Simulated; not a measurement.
**Sr2Nb2O7 (Cmc2_1): band gap by G0W0 on HSE06**

Aim: the quasiparticle gap of Sr2Nb2O7 (Cmc2_1), starting from HSE06.

Program: the unnamed code. Level of theory: HSE06, then G0W0 on it, plane waves, PAW. Results are calculated unless marked as measured.

### 1. The structure

It takes space group Cmc2_1 (No. 36, orthorhombic). The conventional cell has a = 3.933 Å, b = 26.726 Å, c = 5.683 Å, α = 90.00°, β = 90.00°, γ = 90.00°. Nearest to Sr lie 12 O at 2.54 to 2.98 Å. Sr has 7 O at 2.44 to 3.03 Å nearest. Nb has 6 O at 1.83 to 2.23 Å nearest. Nearest to Nb lie 6 O at 1.84 to 2.19 Å. Nearest to O lie 2 Nb at 1.95 to 2.07 Å and 2 Sr at 2.54 Å. O has 1 Nb at 1.83 Å and 3 Sr at 2.51 to 2.65 Å nearest. Farther neighbours and most contacts between anions are not listed.

Geometry: measured cell, ions relaxed with LDA. The runs that relaxed it are not among those shown. The default PAW set here is soft_2. Its files were made with PBE.

### 2. HSE06 levels on the mesh and at listed points

HSE06 mixes in a quarter of exact exchange at short range.

This step: DFT, HSE06, plane waves, PAW.

input.yaml

```yaml
crystal:
  lattice:
    - [1.9665, -13.363, 0.0]
    - [1.9665, 13.363, 0.0]
    - [0.0, 0.0, 5.683]
  atoms:
    - { symbol: Sr, position: [0.5521877735, 0.4478122265, 0.5350979701] }
    - { symbol: Sr, position: [0.4478122265, 0.5521877735, 0.0350979701] }
    - { symbol: Sr, position: [0.2884570159, 0.7115429841, 0.4875494494] }
    - { symbol: Sr, position: [0.7115429841, 0.2884570159, 0.9875494494] }
    - { symbol: Nb, position: [0.1606484813, 0.8393515187, 0.5150898079] }
    - { symbol: Nb, position: [0.8393515187, 0.1606484813, 0.0150898079] }
    - { symbol: Nb, position: [0.9434264842, 0.0565735158, 0.5349215033] }
    - { symbol: Nb, position: [0.0565735158, 0.9434264842, 0.0349215033] }
    - { symbol: O, position: [0.0935471133, 0.9064528867, 0.3315407553] }
    - { symbol: O, position: [0.9064528867, 0.0935471133, 0.8315407553] }
    - { symbol: O, position: [0.2020724294, 0.7979275706, 0.2582045411] }
    - { symbol: O, position: [0.7979275706, 0.2020724294, 0.7582045411] }
    - { symbol: O, position: [0.5473132226, 0.4526867774, 0.0581390819] }
    - { symbol: O, position: [0.4526867774, 0.5473132226, 0.5581390819] }
    - { symbol: O, position: [0.9940311537, 0.0059688463, 0.2826369759] }
    - { symbol: O, position: [0.0059688463, 0.9940311537, 0.7826369759] }
    - { symbol: O, position: [0.8925161746, 0.1074838254, 0.3171551388] }
    - { symbol: O, position: [0.1074838254, 0.8925161746, 0.8171551388] }
    - { symbol: O, position: [0.3501854685, 0.6498145315, 0.0412420124] }
    - { symbol: O, position: [0.6498145315, 0.3501854685, 0.5412420124] }
    - { symbol: O, position: [0.7875113644, 0.2124886356, 0.234822764] }
    - { symbol: O, position: [0.2124886356, 0.7875113644, 0.734822764] }
kpoints:
  mp_grid: { grid: [4, 4, 4] }
  band_path:
    path:
      - [0.0, 0.0, 0.0]
      - [-0.5, 0.5, 0.0]
      - [-0.25541402, 0.74458598, 0.0]
      - [0.25541402, 0.25541402, 0.0]
      - [0.0, 0.0, 0.5]
      - [0.25541402, 0.25541402, 0.5]
      - [-0.25541402, 0.74458598, 0.5]
      - [-0.5, 0.5, 0.5]
      - [0.0, 0.5, 0.0]
    npoints: 1
hamiltonian:
  xc: hse06
scf:
  occupations: { method: fixed }
  n_extra_bands: 11
output:
  eigenvalues: true
```

On the command line:

```
> dft run input.yaml --threads 24 --pin off --max-ram 82944MiB --backend cuda --events-out ev --progress --plain --runs-dir out --devices 1 --max-vram 78GiB
```

Numbers of over 12 decimals in the logs are rounded to 6 here.

Output:

```text
basis.fft_grid_basis auto: the FFT boxes are laid along the combinations [[1, 1, 0], [0, 1, 0], [0, 0, 1]] of the cell's own vectors, 3.933, 13.507 and 5.683 Å long. The dense box has 27×96×40 points. Along the cell's own vectors, as sized, it would have 96×96×40, 3.56 times as many. Of the 4 symmetry operations that the crystal satisfies within crystal.symmetry.tolerance (time reversal apart; of a slab, those that k [...]
scf.n_extra_bands = 11 over 88 filled bands (N_el = 176.0): the run solves 99 bands
GPUs: using 1 of 1 available (devices: 1).
Engine: dft, aarch64-unknown-linux-gnu
Pseudopotentials: kind: paw
Pseudopotential: Sr, paw, valence charge 10, recommended cutoff 420 eV (normal), Sr.paw
Pseudopotential: Nb, paw, valence charge 13, recommended cutoff 420 eV (normal), Nb.paw
Pseudopotential: O, paw, valence charge 6, recommended cutoff 420 eV (normal), O.paw
Functional definition: HSE06
  parameter a = 0.25
  parameter omega = 0.11/bohr
  exchange = pbe_x - a*pbe_x_sr(omega) + a*exact_x_sr(omega)
  correlation = pbe_c
davidson cushion auto → on  (no smearing: the cushion is to keep the highest requested band from converging to the state above it; pin scf.eigensolver.cushion to override)
[...]
Crystal: 22 atoms, lattice volume = 298.680 Å³
Basis set: ecut = 420 eV, 5889 PW (Γ), FFT grids on a1+a2, a2, a3
Bands: 99, of which v1, the nominal top of the filled ones, is band 88 counted from 1 (87 counted from 0)
Symmetry: 4 space group operations
Space group: Cmc21 (ITA 36), of the structure as read, at distance tolerance 6.7e-5 Å
k-points: 21 of 64 (time reversal used)
Non-local potential: Sr, projectors of the file, l = 0: 3, l = 1: 2, l = 2: 2
Non-local potential: Nb, projectors of the file, l = 0: 3, l = 1: 2, l = 2: 2, l = 3: 1
Non-local potential: O, projectors of the file, l = 0: 2, l = 1: 2, l = 2: 1
PAW form: soft (Blöchl's): semilocal exchange-correlation on the pseudo side does not see the compensation charge
PAW frozen core: Sr, regenerated for the run's functional, and the local potential with it (the file was generated under x = pbe(κ = 0.804, μ = 0.219515), c = pbe(β = 0.066725))
PAW frozen core: Nb, regenerated for the run's functional, and the local potential with it (the file was generated under x = pbe(κ = 0.804, μ = 0.219515), c = pbe(β = 0.066725))
PAW frozen core: O, regenerated for the run's functional, and the local potential with it (the file was generated under x = pbe(κ = 0.804, μ = 0.219515), c = pbe(β = 0.066725))
PAW one-centre angular grid: Sr, 110 points (default); XC on 64 Gauss nodes
PAW one-centre angular grid: Nb, 590 points (default); XC on 64 Gauss nodes
PAW one-centre angular grid: O, 110 points (default); XC on 96 Gauss nodes
Initial density: superposition of atomic densities (neutral atoms: chi_scale 0, normalization atom), corrected by the library's trained network
Initial wavefunctions: pseudopotential atomic-orbital guess
[...]
Functional: x = pbe(κ = 0.804, μ = 0.219515), c = pbe(β = 0.066725), warm-up for x = pbe(κ = 0.804, μ = 0.219515) + 0.25 (exact − pbe) at short range (hse, ω = 0.207870 Å⁻¹), c = pbe(β = 0.066725); HSE06 as pw.x's `hse` composes it (authors' and Libxc's form: `xc: wpbeh`)
SCF iter   1: F=—  HF=-40359.858838 eV  |F-HF|=—  |Δ(HF+E_count)|=         —  Δρ=2.73e-3  dr2=7.60e-2  ethr=1.77e-3  ⟨swp⟩=7.2  Hψ=10340  notcnv=0
preconditioner: auto → none  [insulator: Δε(μ)=2.714 eV  Ē_g=11.519 eV  n_scr=78 (ndim 8)  ℏωp=25.1 eV  f_vac=0.063]
SCF iter   2: F=—  HF=-40359.885045 eV  |F-HF|=—  |Δ(HF+E_count)|=   2.62e-2  Δρ=4.47e-3  dr2=1.76e-1  ethr=4.32e-5  ⟨swp⟩=5.6  Hψ=6561  notcnv=0
[...]
hybrid outer 1: dexx = +1.057e-1 eV, tail = 1.81e-4 eV
[...]
SCF 3 converged in 5 iterations: F = -40376.102304 eV  dr2 = 6.29e-8
hybrid outer 2: dexx = +4.532e-6 eV, tail = 1.76e-7 eV, Δε = 2.78e-3 eV (about 9.41e-5 eV left of the loop's levels)
[...]
Frozen-core exchange: fock
Harris-Foulkes:  -40376.102305 eV  (|F-HF|=4.29e-8)
Internal energy: -40376.102305 eV  (E = F + TS)
E sigma→0 (E₀):  -40376.102305 eV
Fermi energy:    7.426969 eV
--- Per-component energies (eV) ---
  E_band       = -1259.457221
  E_kinetic    = 5044.375207
  E_local      = -12155.454359  (includes V_loc(G=0)·N_el)
  E_nonlocal   = 1910.170390
  E_hartree    = 4100.472572
  E_xc         = -1955.818451
  E_vxc        = -2256.010667  (∫ρ·V_xc dr)
  E_exx        = -512.541757  (= α·E_x^exact, valence–valence)
  E_paw        = -25268.771287  (= ΣΔE_a)
  E_vpaw       = -978.432012  (= ΣTr[D̂ρ^β])
  E_aug_tail   = 0.034008  (compensation charges beyond the density's cutoff)
  E_ewald      = -11535.037041
  E_core_change = -3.531586  (= ΣΔE_core)
  E_smearing   = -0.000000  (= −TS)
  E_closure    = -0.000000  (closes the sum)
  Σ components = -40376.102305   (vs F -40376.102305, Δ=7.28e-12)
--- Band table (eV; the first three rows and the last of 21) ---
  k-point 0: bands = ["-50.3813", "-50.3800", "-50.0770", "-50.0770", "-26.6888", "-26.6689", "-26.2954", "-26.2455", "-25.3049", "-25.2823", "-25.1977", "-25.1684", "-25.1122", "-25.1071", "-24.9951", "-24.9922", "-24.9537", "-24.9471", "-24.7638", "-24.7638", "-11.5757", "-11.4965", "-11.1935", "-11.1254", "-10.8110", "-10.8013", "-10.5493", "-10.4642", "-10.4585", "-10.2814", "-10.0632", "-9.9233", "-9.8876", "-9. [...]
  k-point 1: bands = ["-50.3811", "-50.3802", "-50.0770", "-50.0770", "-26.6903", "-26.6763", "-26.2893", "-26.2540", "-25.2974", "-25.2827", "-25.1909", "-25.1709", "-25.1114", "-25.1078", "-24.9943", "-24.9919", "-24.9513", "-24.9468", "-24.7638", "-24.7637", "-11.6293", "-11.5846", "-11.1718", "-11.1684", "-10.8481", "-10.7548", "-10.6100", "-10.5321", "-10.3074", "-10.1528", "-10.1219", "-10.0336", "-9.8056", "-9 [...]
  k-point 2: bands = ["-50.3806", "-50.3806", "-50.0770", "-50.0770", "-26.6877", "-26.6877", "-26.2729", "-26.2729", "-25.2865", "-25.2865", "-25.1789", "-25.1789", "-25.1096", "-25.1096", "-24.9923", "-24.9923", "-24.9480", "-24.9480", "-24.7637", "-24.7637", "-11.6717", "-11.6717", "-11.1831", "-11.1831", "-10.8068", "-10.8068", "-10.5189", "-10.5189", "-10.3606", "-10.3606", "-9.9094", "-9.9094", "-9.7637", "-9.7 [...]
  k-point 20: bands = ["-50.3806", "-50.3806", "-50.0770", "-50.0770", "-26.6877", "-26.6877", "-26.2729", "-26.2729", "-25.2865", "-25.2865", "-25.1788", "-25.1788", "-25.1096", "-25.1096", "-24.9926", "-24.9926", "-24.9478", "-24.9478", "-24.7637", "-24.7637", "-11.6695", "-11.6695", "-11.1851", "-11.1851", "-10.8157", "-10.8157", "-10.5650", "-10.5650", "-10.2010", "-10.2010", "-10.0718", "-10.0718", "-9.7063", "- [...]
```

Run time: 37 s. Hardware: 1 × NVIDIA GB200 (shared by 2 runs) with 24 threads of Arm Neoverse V2, shared host; peak memory 3.5 GiB.

This step gave:

```
gap                     : 4.114 eV
valence top at          : k = (0.000, 0.500, 0.000)
conduction bottom at    : Γ
least direct gap        : 4.216 eV
exact-exchange fraction : 0.25
```

Over mesh and listed points the gap is 4.114 eV, from k = (0.000, 0.500, 0.000) to k = Γ. The least direct gap found is 4.216 eV, at k = Γ.

(Continued in part 2 of 2.)

[Paths, hosts, dates, memory and timing lines, banners, echoed tables and standing remarks are left out of the program output.]

[Logs are printed without paths, hosts, clocks, repeated set-up lines and the standing remarks that a program may print on its own settings, such as how far it seeks lower states.]

[Runs of the session that timed out or met a known fault of the program may be left out.]

[Cells called generated may have been cut or substituted from an entry of the Crystallography Open Database or the Materials Project.]

[Hosts, paths, dates, database ids (printed as entryN), source tags and the programs' standing remarks are cut or masked in the printed files.]

[Where an RPA ε∞ is given, it is that of the G0W0 mesh and is not shown converged in it. Names of k-points follow the symmetry that the program found, which can be lower than the space group named. Band edges on a path are those of the sampled points; other points can move an edge, and change direct to indirect where valleys lie close.]

[Hybrid gaps are those of their k-mesh and are not shown converged in it.]
